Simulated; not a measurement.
# Preparing ZrBrN (Pmmn) as a host crystal, part 2 of 3

Aim: the runs on the perfect crystal ZrBrN (Pmmn) that a defect calculation needs first.

Plane-wave PAW DFT, PBEsol; relaxation of the host's cell and atoms; PAW set soft_1 (the session's first sound run).

So far. Step 3 (Dielectric tensors of the host): The principal values of the electronic dielectric tensor are 3.89, 6.01 and 6.81. The principal values of the static dielectric tensor are 4.58, 16.36 and 25.68.

## 4. Defect free supercell relaxed in its symmetry

This cell, the one that will hold the defects, is built from the relaxed host. Its coarser k-points can move the atoms a little, so it is relaxed from the symmetric sites, as the reference for the test of stability.

This step: plane-wave PAW DFT, PBEsol; relaxation of the defect-free supercell in its symmetry; PAW set soft_1.

System of this step: ZrBrN (Pmmn). Symmetry: Pmmn, No. 59, orthorhombic system. Conventional cell: a = 3.587 Å, b = 4.102 Å, c = 9.018 Å, α = 90.00°, β = 90.00°, γ = 90.00°. Nearest to Zr lie 4 N at 2.13 Å and 2 Br at 2.74 Å. Nearest to Br lie 2 Zr at 2.74 Å. Nearest to N lie 4 Zr at 2.13 Å. Farther neighbours and most contacts between anions are not listed.

The input, pristine.symmetric/input.yaml:

```yaml
crystal:
  lattice:
    - [10.7596101403, 0.0, 0.0]
    - [3.5865367134, 8.2035506932, 0.0]
    - [0.0, 0.0, 9.0177650718]
  atoms:
    - { symbol: Zr, position: [0.0833333333, 0.75, 0.0970296882] }
    - { symbol: Zr, position: [0.25, 0.25, 0.0970296882] }
    - { symbol: Zr, position: [0.0, 0.5, 0.9029703118] }
    - { symbol: Zr, position: [0.1666666667, 0.0, 0.9029703118] }
    - { symbol: Br, position: [0.0, 0.0, 0.6725609043] }
    - { symbol: Br, position: [0.1666666667, 0.5, 0.6725609043] }
    - { symbol: Br, position: [0.0833333333, 0.25, 0.3274390957] }
    - { symbol: Br, position: [0.25, 0.75, 0.3274390957] }
    - { symbol: "N", position: [0.0, 0.0, 0.0313448531] }
    - { symbol: "N", position: [0.1666666667, 0.5, 0.0313448531] }
    - { symbol: "N", position: [0.0833333333, 0.25, 0.9686551469] }
    - { symbol: "N", position: [0.25, 0.75, 0.9686551469] }
    - { symbol: Zr, position: [0.4166666667, 0.75, 0.0970296882] }
    - { symbol: Zr, position: [0.5833333333, 0.25, 0.0970296882] }
    - { symbol: Zr, position: [0.3333333333, 0.5, 0.9029703118] }
    - { symbol: Zr, position: [0.5, 0.0, 0.9029703118] }
    - { symbol: Br, position: [0.3333333333, 0.0, 0.6725609043] }
    - { symbol: Br, position: [0.5, 0.5, 0.6725609043] }
    - { symbol: Br, position: [0.4166666667, 0.25, 0.3274390957] }
    - { symbol: Br, position: [0.5833333333, 0.75, 0.3274390957] }
    - { symbol: "N", position: [0.3333333333, 0.0, 0.0313448531] }
    - { symbol: "N", position: [0.5, 0.5, 0.0313448531] }
    - { symbol: "N", position: [0.4166666667, 0.25, 0.9686551469] }
    - { symbol: "N", position: [0.5833333333, 0.75, 0.9686551469] }
    - { symbol: Zr, position: [0.75, 0.75, 0.0970296882] }
    - { symbol: Zr, position: [0.9166666667, 0.25, 0.0970296882] }
    - { symbol: Zr, position: [0.6666666667, 0.5, 0.9029703118] }
    - { symbol: Zr, position: [0.8333333333, 0.0, 0.9029703118] }
    - { symbol: Br, position: [0.6666666667, 0.0, 0.6725609043] }
    - { symbol: Br, position: [0.8333333333, 0.5, 0.6725609043] }
    - { symbol: Br, position: [0.75, 0.25, 0.3274390957] }
    - { symbol: Br, position: [0.9166666667, 0.75, 0.3274390957] }
    - { symbol: "N", position: [0.6666666667, 0.0, 0.0313448531] }
    - { symbol: "N", position: [0.8333333333, 0.5, 0.0313448531] }
    - { symbol: "N", position: [0.75, 0.25, 0.9686551469] }
    - { symbol: "N", position: [0.9166666667, 0.75, 0.9686551469] }
basis:
  ecutwfc: 420
  xc_grid: 2
hamiltonian:
  xc: pbesol
  pseudopotentials: { kind: paw, paw: { folder: soft_1 }, xc_functional: pbe }
kpoints:
  mp_grid: { grid: [1, 1, 1] }
scf:
  occupations: { method: fermi_dirac, width: 0.01 }
  max_iter: 100
  lower_state_search: "off"
output:
  forces: true
relax:
  f_tol: 0.015
  max_steps: 60
  escape_saddle: false
checkpoint:
  write: "../pristine.symmetric.run"
  compress: false
  write_wavefunctions: false
  write_every: 100000
```

Command:

```
> dft run input.yaml --threads 4 --pin off --max-ram 17899MiB --backend cpu --events-out ev --progress --plain --runs-dir out
```

Numbers of over 12 decimals in the logs are rounded to 6 here.

The program printed:

```text
[...]
Crystal: 36 atoms, lattice volume = 795.971 Å³
Basis set: ecut = 420 eV, 15537 PW (Γ), exchange–correlation on 144×120×128 points (8 copies of the dense FFT grid, shifted against one another)
Bands: 180, of which v1, the nominal top of the filled ones, is band 144 counted from 1 (143 counted from 0)
Symmetry: 24 space group operations
[...]
k-points: 1
[...]
SCF iter   1: F=—  HF=-87080.920469 eV  |F-HF|=—  |Δ(HF+E_count)|=         —  Δρ=1.51e-1  dr2=1.23e3  ethr=3.10e-3  ⟨swp⟩=8.0  Hψ=724  notcnv=0  defer=10
[...]
SCF iter  11: F=-86983.238276 eV  HF=-86983.238276 eV  |F-HF|=7.18e-8  |Δ(HF+E_count)|=   3.84e-6  Δρ=3.76e-6  dr2=1.03e-7  ethr=7.36e-10  ⟨swp⟩=4.0  Hψ=567  notcnv=0
SCF 1 converged in 11 iterations: F = -86983.238276 eV  dr2 = 1.03e-7
[...]
relax step   1: F+E_penalty+E_count = -86983.23827633 eV  Δ(F+E_penalty+E_count) = +0.000e0 eV  max|allowed force component| = 1.979e-1 eV/Å  Δτ_max = 0.0000 Å  (11 SCF iters, dr2 threshold 5.63e-6 eV, accepted)
[...]
relax step   2: F+E_penalty+E_count = -86983.26826147 eV  Δ(F+E_penalty+E_count) = -2.999e-2 eV  max|allowed force component| = 1.934e-1 eV/Å  Δτ_max = 0.0264 Å  (6 SCF iters, dr2 threshold 2.45e-6 eV, accepted)
relax step   3: F+E_penalty+E_count = -86983.27963750 eV  Δ(F+E_penalty+E_count) = -1.138e-2 eV  max|allowed force component| = 4.485e-2 eV/Å  Δτ_max = 0.0091 Å  (5 SCF iters, dr2 threshold 2.34e-6 eV, accepted)
SCF iter   1: F=—  HF=-86983.280150 eV  |F-HF|=—  |Δ(HF+E_count)|=         —  Δρ=2.63e-4  dr2=5.64e-4  ethr=9.94e-7  ⟨swp⟩=2.0  Hψ=306  notcnv=0  defer=29
[...]
SCF iter   5: F=-86983.280766 eV  HF=-86983.280766 eV  |F-HF|=6.96e-8  |Δ(HF+E_count)|=   2.73e-7  Δρ=2.68e-6  dr2=8.92e-8  ethr=3.47e-11  ⟨swp⟩=3.0  Hψ=694  notcnv=0
SCF 4 converged in 5 iterations: F = -86983.280766 eV  dr2 = 8.92e-8
relax step   4: F+E_penalty+E_count = -86983.28076629 eV  Δ(F+E_penalty+E_count) = -1.129e-3 eV  max|allowed force component| = 1.075e-2 eV/Å  Δτ_max = 0.0024 Å  (5 SCF iters, accepted)
SCF converged after 5 iterations
Free energy (F): -86983.280766 eV
[...]
Internal energy: -86983.280766 eV  (E = F + TS)
E sigma→0 (E₀):  -86983.280766 eV
Fermi energy:    6.844641 eV
[...]
--- Forces (eV/Å), atoms counted from 1 ---
  atom   1  Zr    -0.00000000    -0.00000000    -0.00129024
  atom   2  Zr    -0.00000000     0.00000000    -0.00129024
  atom   3  Zr     0.00000000    -0.00000000     0.00129024
  atom   4  Zr     0.00000000    -0.00000000     0.00129024
  atom   5  Br     0.00000000    -0.00000000    -0.00000805
  atom   6  Br     0.00000000     0.00000000    -0.00000805
  atom   7  Br     0.00000000     0.00000000     0.00000805
  atom   8  Br     0.00000000     0.00000000     0.00000805
  atom   9  N     -0.00000000    -0.00000000    -0.01075002
  atom  10  N     -0.00000000    -0.00000000    -0.01075002
  atom  11  N      0.00000000     0.00000000     0.01075002
  atom  12  N      0.00000000     0.00000000     0.01075002
  atom  13  Zr    -0.00000000    -0.00000000    -0.00129024
  atom  14  Zr    -0.00000000     0.00000000    -0.00129024
  atom  15  Zr     0.00000000     0.00000000     0.00129024
  atom  16  Zr     0.00000000     0.00000000     0.00129024
  atom  17  Br     0.00000000     0.00000000    -0.00000805
  atom  18  Br     0.00000000    -0.00000000    -0.00000805
  atom  19  Br    -0.00000000    -0.00000000     0.00000805
  atom  20  Br    -0.00000000    -0.00000000     0.00000805
  atom  21  N     -0.00000000     0.00000000    -0.01075002
  atom  22  N     -0.00000000     0.00000000    -0.01075002
  atom  23  N      0.00000000     0.00000000     0.01075002
  atom  24  N      0.00000000     0.00000000     0.01075002
  atom  25  Zr    -0.00000000     0.00000000    -0.00129024
  atom  26  Zr    -0.00000000    -0.00000000    -0.00129024
  atom  27  Zr     0.00000000    -0.00000000     0.00129024
  atom  28  Zr     0.00000000    -0.00000000     0.00129024
  atom  29  Br     0.00000000     0.00000000    -0.00000805
  atom  30  Br     0.00000000    -0.00000000    -0.00000805
  atom  31  Br     0.00000000     0.00000000     0.00000805
  atom  32  Br    -0.00000000     0.00000000     0.00000805
  atom  33  N     -0.00000000     0.00000000    -0.01075002
  atom  34  N     -0.00000000    -0.00000000    -0.01075002
  atom  35  N      0.00000000     0.00000000     0.01075002
  atom  36  N      0.00000000     0.00000000     0.01075002
  max |Σ_I F_I| component: 3.47e-18 eV/Å
--- Relaxed structure (4 steps of the walk, 4 accepted, 0 SCFs on fresh bases) ---
  F+E_penalty+E_count = -86983.28076629 eV   max|allowed force component| = 1.075e-2 eV/Å
  atoms:
    - { symbol: Zr, position: [0.083333, 0.750000, 0.098267] }
    - { symbol: Zr, position: [0.250000, 0.25, 0.098267] }
    - { symbol: Zr, position: [-2.7755575615628914e-17, 0.5, 0.901733] }
    - { symbol: Zr, position: [0.166667, 0, 0.901733] }
    - { symbol: Br, position: [0, 0, 0.670710] }
    - { symbol: Br, position: [0.166667, 0.5, 0.670710] }
    - { symbol: Br, position: [0.083333, 0.25, 0.329290] }
    - { symbol: Br, position: [0.250000, 0.750000, 0.329290] }
    - { symbol: N, position: [0, 0, 0.028643] }
    - { symbol: N, position: [0.166667, 0.5, 0.028643] }
    - { symbol: N, position: [0.083333, 0.25, 0.971357] }
    - { symbol: N, position: [0.250000, 0.750000, 0.971357] }
    - { symbol: Zr, position: [0.416667, 0.750000, 0.098267] }
    - { symbol: Zr, position: [0.583333, 0.25, 0.098267] }
    - { symbol: Zr, position: [0.333333, 0.5, 0.901733] }
    - { symbol: Zr, position: [0.5, 0, 0.901733] }
    - { symbol: Br, position: [0.333333, 0, 0.670710] }
    - { symbol: Br, position: [0.500000, 0.5, 0.670710] }
    - { symbol: Br, position: [0.416667, 0.25, 0.329290] }
    - { symbol: Br, position: [0.583333, 0.750000, 0.329290] }
    - { symbol: N, position: [0.333333, 0, 0.028643] }
    - { symbol: N, position: [0.500000, 0.5, 0.028643] }
    - { symbol: N, position: [0.416667, 0.25, 0.971357] }
    - { symbol: N, position: [0.583333, 0.750000, 0.971357] }
    - { symbol: Zr, position: [0.750000, 0.750000, 0.098267] }
    - { symbol: Zr, position: [0.916667, 0.25, 0.098267] }
    - { symbol: Zr, position: [0.666667, 0.5, 0.901733] }
    - { symbol: Zr, position: [0.833333, 0, 0.901733] }
    - { symbol: Br, position: [0.666667, 0, 0.670710] }
    - { symbol: Br, position: [0.833333, 0.5, 0.670710] }
    - { symbol: Br, position: [0.75, 0.25, 0.329290] }
    - { symbol: Br, position: [0.916667, 0.750000, 0.329290] }
    - { symbol: N, position: [0.666667, 0, 0.028643] }
    - { symbol: N, position: [0.833333, 0.5, 0.028643] }
    - { symbol: N, position: [0.75, 0.25, 0.971357] }
    - { symbol: N, position: [0.916667, 0.750000, 0.971357] }
```

The job ended after 8.3 s (4 threads of Arm Neoverse V2, shared host; peak memory 0.8 GiB).

Step by step:

```csv
step,energy less that of the first step (eV),largest force component (eV/Å)
1,0.0000,0.1979
2,-0.0300,0.1934
3,-0.0414,0.0448
4,-0.0425,0.0107
```

The run keeps the 24 symmetry operations that it works with, so distortions that break them were not tested.

The atoms that moved most (Å):

```csv
atom,dx,dy,dz,length
N11,0.000,0.000,0.024,0.024
N12,0.000,0.000,0.024,0.024
N24,0.000,0.000,0.024,0.024
N23,0.000,0.000,0.024,0.024
N35,0.000,0.000,0.024,0.024
N36,0.000,0.000,0.024,0.024
N22,0.000,0.000,-0.024,0.024
N21,0.000,0.000,-0.024,0.024
```

The relaxed structure:

```xyz
36
Lattice="10.7596 0.0000 0.0000 3.5865 8.2036 0.0000 0.0000 0.0000 9.0178" Properties=species:S:1:pos:R:3 pbc="T T T"
Zr    3.5865    6.1527    0.8861
Zr    3.5865    2.0509    0.8861
Zr    1.7933    4.1018    8.1316
Zr    1.7933    0.0000    8.1316
Br    0.0000    0.0000    6.0483
Br    3.5865    4.1018    6.0483
Br    1.7933    2.0509    2.9695
Br    5.3798    6.1527    2.9695
N     0.0000    0.0000    0.2583
N     3.5865    4.1018    0.2583
N     1.7933    2.0509    8.7595
N     5.3798    6.1527    8.7595
Zr    7.1731    6.1527    0.8861
Zr    7.1731    2.0509    0.8861
Zr    5.3798    4.1018    8.1316
Zr    5.3798    0.0000    8.1316
Br    3.5865    0.0000    6.0483
Br    7.1731    4.1018    6.0483
Br    5.3798    2.0509    2.9695
Br    8.9663    6.1527    2.9695
N     3.5865    0.0000    0.2583
N     7.1731    4.1018    0.2583
N     5.3798    2.0509    8.7595
N     8.9663    6.1527    8.7595
Zr   10.7596    6.1527    0.8861
Zr   10.7596    2.0509    0.8861
Zr    8.9663    4.1018    8.1316
Zr    8.9663    0.0000    8.1316
Br    7.1731    0.0000    6.0483
Br   10.7596    4.1018    6.0483
Br    8.9663    2.0509    2.9695
Br   12.5529    6.1527    2.9695
N     7.1731    0.0000    0.2583
N    10.7596    4.1018    0.2583
N     8.9663    2.0509    8.7595
N    12.5529    6.1527    8.7595
```

The relaxation ends 1.2 meV an atom lower, with a largest force component of 0.011 eV/Å.

[end of part 2 of 3]

[Logs are printed without paths, hosts, clocks, repeated set-up lines and the standing remarks that a program may print on its own settings, such as how far it seeks lower states.]

[Hosts, paths, dates, database ids (printed as entryN), source tags and the programs' standing remarks are cut or masked in the printed files.]

[Runs of the host that timed out are not shown.]

[For some hosts the program warned that the k-mesh of the response run may be too coarse for force constants and the static dielectric constant; such warnings are not always shown.]

[The program warned that the k-mesh of a response run behind this text may be too coarse: force constants, and the static dielectric constant and all else formed from them, are not shown converged.]
